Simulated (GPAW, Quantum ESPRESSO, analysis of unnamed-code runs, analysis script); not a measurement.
**Al_i in AlH3 (R-3c): levels and formation energies (Quantum ESPRESSO)**

Aim: transition levels and formation energies of Al_i in AlH3 (R-3c), from a cell of 64 host atoms with 1 Al put in.

Program: Quantum ESPRESSO 7.5. Level of theory: Quantum ESPRESSO plane-wave DFT, PBEsol, GBRV 1.5 PBEsol potentials. Results are calculated unless marked as measured.

## Step 1: Set-up

The cell holds 65 atoms: 17 Al and 48 H. Cell: a = 9.315 Å, b = 9.315 Å, c = 9.315 Å, α = 55.6°, β = 55.6°, γ = 55.6°. It derives from AlH3 (space group R-3c). Nearest the centre at fractional (0.460, 0.107, 0.255): Al65 at 0.00 Å, H5 at 1.47 Å, H54 at 1.47 Å, H4 at 1.55 Å, H7 at 1.61 Å, Al1 at 1.64 Å, Al42 at 2.08 Å, H40 at 2.39 Å.

Coordinates:

```xyz
65
Lattice="4.3441 2.5081 7.8486 -4.3441 2.5081 7.8486 0.0000 -5.0161 7.8486" Properties=species:S:1:pos:R:3 pbc="T T T"
Al    0.0000    0.0000    5.8865
Al    0.0000    0.0000    0.0000
H    -0.7544    1.2013    4.9054
H     1.4176    0.0527    4.9054
H     0.6631    1.2540    6.8675
H    -1.4176   -0.0527    6.8675
H     0.7544   -1.2013    6.8675
H    -0.6631   -1.2540    4.9054
Al    0.0000   -2.5081    9.8108
Al    0.0000   -2.5081    3.9243
H    -0.7544   -1.3067    8.8297
H     1.4176   -2.4553    8.8297
H     0.6631   -1.2540   10.7918
H    -1.4176   -2.5608   10.7918
H     0.7544   -3.7094   10.7918
H    -0.6631   -3.7621    8.8297
Al   -2.1720    1.2540    9.8108
Al   -2.1720    1.2540    3.9243
H    -2.9265    2.4553    8.8297
H    -0.7544    1.3067    8.8297
H    -1.5089    2.5081   10.7918
H    -3.5896    1.2013   10.7918
H    -1.4176    0.0527   10.7918
H    -2.8352    0.0000    8.8297
Al   -2.1720   -1.2540   13.7351
Al   -2.1720   -1.2540    7.8486
H    -2.9265   -0.0527   12.7540
H    -0.7544   -1.2013   12.7540
H    -1.5089    0.0000   14.7161
H    -3.5896   -1.3067   14.7161
H    -1.4176   -2.4553   14.7161
H    -2.8352   -2.5081   12.7540
Al    2.1720    1.2540    9.8108
Al    2.1720    1.2540    3.9243
H     1.4176    2.4553    8.8297
H     3.5896    1.3067    8.8297
H     2.8352    2.5081   10.7918
H     0.7544    1.2013   10.7918
H     2.9265    0.0527   10.7918
H     1.5089    0.0000    8.8297
Al    2.1720   -1.2540   13.7351
Al    2.1720   -1.2540    7.8486
H     1.4176   -0.0527   12.7540
H     3.5896   -1.2013   12.7540
H     2.8352    0.0000   14.7161
H     0.7544   -1.3067   14.7161
H     2.9265   -2.4553   14.7161
H     1.5089   -2.5081   12.7540
Al    0.0000    2.5081   13.7351
Al    0.0000    2.5081    7.8486
H    -0.7544    3.7094   12.7540
H     1.4176    2.5608   12.7540
H     0.6631    3.7621   14.7161
H    -1.4176    2.4553   14.7161
H     0.7544    1.3067   14.7161
H    -0.6631    1.2540   12.7540
Al    0.0000    0.0000   17.6594
Al    0.0000    0.0000   11.7729
H    -0.7544    1.2013   16.6783
H     1.4176    0.0527   16.6783
H     0.6631    1.2540   18.6404
H    -1.4176   -0.0527   18.6404
H     0.7544   -1.2013   18.6404
H    -0.6631   -1.2540   16.6783
Al    1.5304    0.1427    6.4488
```

Known beforehand: the electronic dielectric constant, (5.00, 5.00, 5.21) along x, y and z, and the static one, (11.75, 11.75, 14.61) along x, y and z, from a response run on this crystal (DFPT, PBEsol, ph.x of Quantum ESPRESSO) at that run's own cell.

The cell's shortest repeat is 8.7 Å.

## Step 2: Quantum ESPRESSO: the charge states

Each charge needs its own total energy at its own relaxed structure. The first state starts from small random displacements of the atoms near the defect, and the others from the structure of a charge already relaxed. A uniform background keeps charged cells neutral.

Method: Quantum ESPRESSO plane-wave DFT, PBEsol, GBRV 1.5 PBEsol potentials. One state in full; the table below says how the others differ.

File pw.in:

```
&CONTROL
  calculation = 'relax'
  prefix = 'pwscf'
  outdir = './tmp'
  pseudo_dir = './pseudo'
  tprnfor = .true.
  disk_io = 'low'
  nstep = 70
  forc_conv_thr = 0.00097
  etot_conv_thr = 0.0001
/
&SYSTEM
  ibrav = 0
  nat = 65
  ntyp = 2
  ecutwfc = 40
  ecutrho = 324
  nbnd = 53
  occupations = 'fixed'
  tot_charge = 1
  nosym = .true.
/
&ELECTRONS
  conv_thr = 6d-08
  electron_maxstep = 100
  mixing_beta = 0.5
/
&IONS
  ion_dynamics = 'bfgs'
/
ATOMIC_SPECIES
Al    26.9815 al_pbesol_v1.uspp.F.UPF
H      1.0080 h_pbesol_v1.4.uspp.F.UPF
CELL_PARAMETERS angstrom
   4.3440843242    2.5080583060    7.8486105122
  -4.3440843242    2.5080583060    7.8486105122
   0.0000000000   -5.0161164122    7.8486105112
ATOMIC_POSITIONS crystal
Al     0.2470876659    0.2476014434    0.2569616695
Al     0.0000000000    0.0000000000    0.0000000000
[... 1 atom line left out ...]
H      0.3760236938    0.0481216615    0.1957527827
H      0.4483027203    0.3026231367    0.1202540620
[... 1 atom line left out ...]
H      0.3036606463    0.1191202828    0.4501714276
[... 32 atom lines left out ...]
H      0.5546949035    0.1961061293    0.3755556821
[... 1 atom line left out ...]
Al     0.4944312157    0.0002770632    0.5058895384
[... 4 atom lines left out ...]
H      0.8020628252    0.1251517145    0.9538782555
H      0.5424913178    0.2054631714    0.8742247812
Al     0.7436086490    0.7512390448    0.2548737660
[... 1 atom line left out ...]
H      0.6944261011    0.8784344112    0.0505441744
[... 2 atom lines left out ...]
H      0.6222204391    0.9582736626    0.2958702577
[... 10 atom lines left out ...]
Al     0.4584608117    0.1063025533    0.2508314862
K_POINTS crystal
1
0.25 0.25 0.25 1.0
```

File pp_potential.in:

```
&INPUTPP
  prefix = 'pwscf'
  outdir = './tmp'
  filplot = 'potential.dat'
  plot_num = 11
/
&PLOT
  nfile = 1
  filepp(1) = 'potential.dat'
  iflag = 3
  output_format = 6
  fileout = 'potential.cube'
/
```

Launch:

```bash
$ OMP_NUM_THREADS=1 mpirun -n 4 pw.x -in pw.in > pw.out
$ OMP_NUM_THREADS=1 mpirun -n 4 pp.x -in pp_potential.in > pp_potential.out
```

Output:

```text
[shortened: banners, details of potentials and solvers, and blank lines are left out]
     bravais-lattice index     =            0
     lattice parameter (alat)  =      17.6021  a.u.
     unit-cell volume          =    3462.3941 (a.u.)^3
     number of atoms/cell      =           65
     number of atomic types    =            2
     number of electrons       =        98.00
     number of Kohn-Sham states=           53
     kinetic-energy cutoff     =      40.0000  Ry
     charge density cutoff     =     324.0000  Ry
     scf convergence threshold =      6.0E-08
     mixing beta               =       0.5000
     number of iterations used =            8  plain     mixing
     energy convergence thresh.=      1.0E-04
     force convergence thresh. =      9.7E-04
     Exchange-correlation= SLA  PW   PSX  PSC
                           (   1   4  10   8   0   0   0)
     nstep                     =           70
     crystal axes: (cart. coord. in units of alat)
               a(1) = (   0.466373   0.269260   0.842612 )
               a(2) = (  -0.466373   0.269260   0.842612 )
               a(3) = (   0.000000  -0.538521   0.842612 )
     PseudoPot. # 1 for Al read from file:
     al_pbesol_v1.uspp.F.UPF
     Pseudo is Ultrasoft + core correction, Zval =  3.0
[...]
PseudoPot. # 2 for H  read from file:
     h_pbesol_v1.4.uspp.F.UPF
     Pseudo is Ultrasoft, Zval =  1.0
     atomic species   valence    mass     pseudopotential
     Al                3.00    26.98150     Al( 1.00)
     H                 1.00     1.00800     H ( 1.00)
     No symmetry found
     site n.     atom                  positions (alat units)
[...]
k = 0.0000-0.0000 0.2967 ( 14823 PWs)   bands (ev):
    -8.8587  -6.6315  -6.1581  -5.8342  -5.4767  -4.9952  -4.7385  -4.6362
[...]
highest occupied, lowest unoccupied level (ev):     4.0211    4.6811
!    total energy              =    -167.71129593 Ry
     estimated scf accuracy    <       0.00000002 Ry
[...]
convergence has been achieved in  10 iterations
     Forces acting on atoms (cartesian axes, Ry/au):
     atom    1 type  1   force =    -1.04561720   -0.10948409   -0.36236617
[...]
Total force =     1.442333     Total SCF correction =     0.000132
[...]
number of scf cycles    =   1
     number of bfgs steps    =   0
     energy             new  =    -167.7112959302 Ry
     new trust radius        =       0.5000000000 bohr
[...]
ATOMIC_POSITIONS (crystal)
Al               0.2130597228        0.2708437396        0.2567620804
[...]
Self-consistent Calculation
[...]
k = 0.0000-0.0000 0.2967 ( 14823 PWs)   bands (ev):
    -7.3433  -6.2799  -5.4326  -5.0009  -4.9652  -4.8575  -4.7969  -4.7745
[...]
highest occupied, lowest unoccupied level (ev):     4.5813    5.0484
!    total energy              =    -168.53822985 Ry
[...]
convergence has been achieved in   6 iterations
     Forces acting on atoms (cartesian axes, Ry/au):
     atom    1 type  1   force =     0.00067056    0.00060433   -0.00000170
[...]
Total force =     0.003410     Total SCF correction =     0.000017
[...]
bfgs converged in  51 scf cycles and  50 bfgs steps
[...]
End of BFGS Geometry Optimization
     Final energy             =    -168.5382298513 Ry
[...]
ATOMIC_POSITIONS (crystal)
Al               0.2140332415        0.2601510748        0.2718960956
[...]
JOB DONE.
```

It took 8.8 min on 4 MPI ranks of Arm Neoverse V1, shared host; peak memory 1.1 GiB; 35 min of CPU time.

The runs, on 4 MPI ranks of Arm Neoverse V1, shared host:

```
charge  moment held (μB)                      k-points  occupations    outcome  force calls  largest force component (eV/Å)     time
    +1           no spin        one point at (¼, ¼, ¼)        fixed  converged           51                           0.017  8.8 min
    +1           no spin  2×2×2 shifted by half a step        fixed  converged            1                            0.11     34 s
    +3           no spin        one point at (¼, ¼, ¼)        fixed  converged           24                           0.015  3.5 min
    +3           no spin  2×2×2 shifted by half a step        fixed  converged            1                           0.075     34 s
    +2                 1        one point at (¼, ¼, ¼)        fixed  converged           17                           0.020  5.4 min
    +2                 1  2×2×2 shifted by half a step        fixed  converged            1                           0.068     81 s
     0                 1        one point at (¼, ¼, ¼)        fixed  converged           13                           0.022  4.3 min
     0                 1  2×2×2 shifted by half a step        fixed  converged            1                           0.088     92 s
```

## Step 3: Corrections and levels

A charged cell interacts with its periodic copies and the background. The energy of a point charge, screened by the host's static dielectric constant, removes the leading part. The potential at far atoms (Gaussian weight of 0.7 Å), less the host's and less the model's, gives a shift, which enters times the charge.

The host is the defect-free supercell at the same k-points; band edges come from the unit cell, dense mesh. Chemical potentials: Al (fcc) and H (H2 molecule), in the same program.

Quantum ESPRESSO, by state, in eV:

```
charge  moment (μB)  energy over the host, electrons at the valence top  point-charge term  shift at far sites  its spread  correction
    +1            0                                             -90.398              0.206               0.258       0.189       0.464
    +3            0                                             -97.094              1.851               0.165       0.208       2.345
    +2            1                                             -93.778              0.823               0.208       0.198       1.239
     0            1                                             -86.484              0.000               0.341       0.156       0.000
```

Potentials at atomic sites for charge +1, some of the atoms:

```
atom  distance from the model charge, at the starting site (Å)  potential less the host's (eV)  point-charge model (eV)
  H5                                                     1.446                          -0.762                   -0.366
 Al1                                                     1.857                           0.268                   -0.204
 H47                                                     2.772                          -0.768                   -0.025
 H56                                                     2.982                           0.480                   -0.010
  H8                                                     3.218                           0.019                    0.011
 H36                                                     3.375                           0.528                    0.015
 H53                                                     3.636                           0.406                    0.041
 H31                                                     3.801                           0.576                    0.048
 H55                                                     3.873                           0.040                    0.053
Al25                                                     4.015                           0.659                    0.057
 H44                                                     4.452                           0.476                    0.062
 H62                                                     4.555                           0.010                    0.062
Al18                                                     4.624                           0.497                    0.078
Al17                                                     4.791                           0.345                    0.062
 H63                                                     5.093                           0.504                    0.085
 H43                                                     5.201                           0.030                    0.072
```

Levels between the charges obtained, the lowest state of each, in eV from the valence top:

```
  level  corrected  uncorrected
(+3/+2)      2.211        3.316
(+2/+1)      2.605        3.379
 (+1/0)      3.450        3.914
```

Limit set by the element alone; other compounds of these elements are not counted. Chemical potentials from the elements' reference states: Al 0.00 eV, H -0.05 eV. Formation energies (Al-rich), with the Fermi level at the valence top and at the conduction bottom (gap 2.31 eV):

```
charge  at valence top (eV)  at conduction bottom (eV)  correction included (eV)
    +3                -4.07                       2.85                      2.34
    +2                -1.86                       2.75                      1.24
    +1                 0.75                       3.05                      0.46
     0                 4.20                       4.20                      0.00
```

```csv
Fermi level (eV),lowest formation energy (eV)
0.00,-4.07
0.21,-3.44
0.42,-2.81
0.63,-2.18
0.84,-1.56
1.05,-0.93
1.26,-0.29
1.47,0.34
1.68,0.96
1.89,1.59
2.10,2.22
2.31,2.75
```

Limit set by the element alone; other compounds of these elements are not counted. Chemical potentials from the elements' reference states: H 0.00 eV, Al -0.16 eV. Formation energy by charge state (H-rich; gap 2.31 eV):

```
charge  at valence top (eV)  at conduction bottom (eV)  correction included (eV)
    +3                -3.91                       3.01                      2.34
    +2                -1.70                       2.92                      1.24
    +1                 0.91                       3.21                      0.46
     0                 4.36                       4.36                      0.00
```

Fermi level (eV), lowest formation energy (eV) and a bar from the least value:
```
     0.00      -3.91 
     0.21      -3.28 ###
     0.42      -2.65 ######
     0.63      -2.02 ########
     0.84      -1.39 ###########
     1.05      -0.76 ##############
     1.26      -0.13 #################
     1.47       0.50 ###################
     1.68       1.13 ######################
     1.89       1.76 #########################
     2.10       2.38 ############################
     2.31       2.92 ##############################
```

## Step 4: Results

| Quantity | Value |
| --- | --- |
| gap of the host | 2.31 eV |
| formation energy at charge plus 3, Fermi level at the valence top, the exchanged atoms from their elements | -4.07 eV |

What this shows: With Quantum ESPRESSO, Al_i has (+3/+2) at 2.21 eV from the valence top, in doubt (see the remarks), in a gap of 2.31 eV (charges 0 to +3 were run). The largest correction, 2.345 eV at charge +3, is 1.851 eV from the point charge and 0.494 eV from the shift. Of the steps between neighbouring charges, (+2/+1) (2.60 eV) and (+1/0) (3.45 eV) lie outside the gap. Where such a step puts a carrier into a host band, it costs more at these k-points than at the band edge (no band-filling term is applied), and its value means little; where the carrier stays bound, the too small gap or a large relaxation puts the step outside. (+3/+2) stands at 2.21 eV corrected and at 2.98 eV with the shift of the neutral cell alone; the second value is within 0.25 eV of a band edge or past it. The correction assumes a bound carrier. (+3/+2) lies within 0.15 eV of a band edge, inside the error of the method. At charge +2 the farther half of the atoms holds 41 % of the site moments, so the unpaired carrier is spread over the cell. At charge 0, +1 and +2 the highest filled level, taken at these k-points, reaches the height of the host's conduction bottom or passes it, so a bound state there is at best a resonance with the band. The largest move off an ideal site is 1.3 Å at charge +3 and 1.4 Å at +1; each charge was relaxed from one start, so a lower structure may have been missed. The added atom ends up to 1.3 Å from its starting site, where the model charge stands; other sites weren't tried, so a charge may sit in a place that isn't its lowest. The potential shift scatters over the far sites; times the charge that is up to 0.62 eV, a measure of how far the corrections hold. At the relaxations' single k-point the defect-free supercell missed the unit cell's energy by 0.02 eV an atom, so the energies were taken again on a 2×2×2 mesh, where forces reach 0.11 eV/Å: the structures are not quite minima there. Under Al-rich conditions the lowest formation energy of the charges run is negative for Fermi levels from 0.00 to 1.36 eV. Under H-rich conditions the lowest formation energy of the charges run is negative for Fermi levels from 0.00 to 1.30 eV. Where the chemical potentials rest on the H2 molecule, as in the limit rich in that element, it is taken at 0 K, with no correction of the binding and no zero-point energy. Keep in mind: periodic copies of the defect are only 8.7 Å apart; PBEsol makes the gap too small and tends to spread out bound carriers; force components of up to 0.11 eV/Å remain in a run at the final settings.

[Logs are printed without paths, hosts, clocks, repeated set-up lines and the standing remarks that a program may print on its own settings, such as how far it seeks lower states.]

[Hosts, paths, dates, database ids (printed as entryN), source tags and the programs' standing remarks are cut or masked in the printed files.]

[Where a table of states has a column of steps, it counts the stored structures, which are thinned; the runs took as many ionic steps or more.]

[For some hosts the program warned that the k-mesh of the response run may be too coarse for force constants and the static dielectric constant; such warnings are not shown here.]
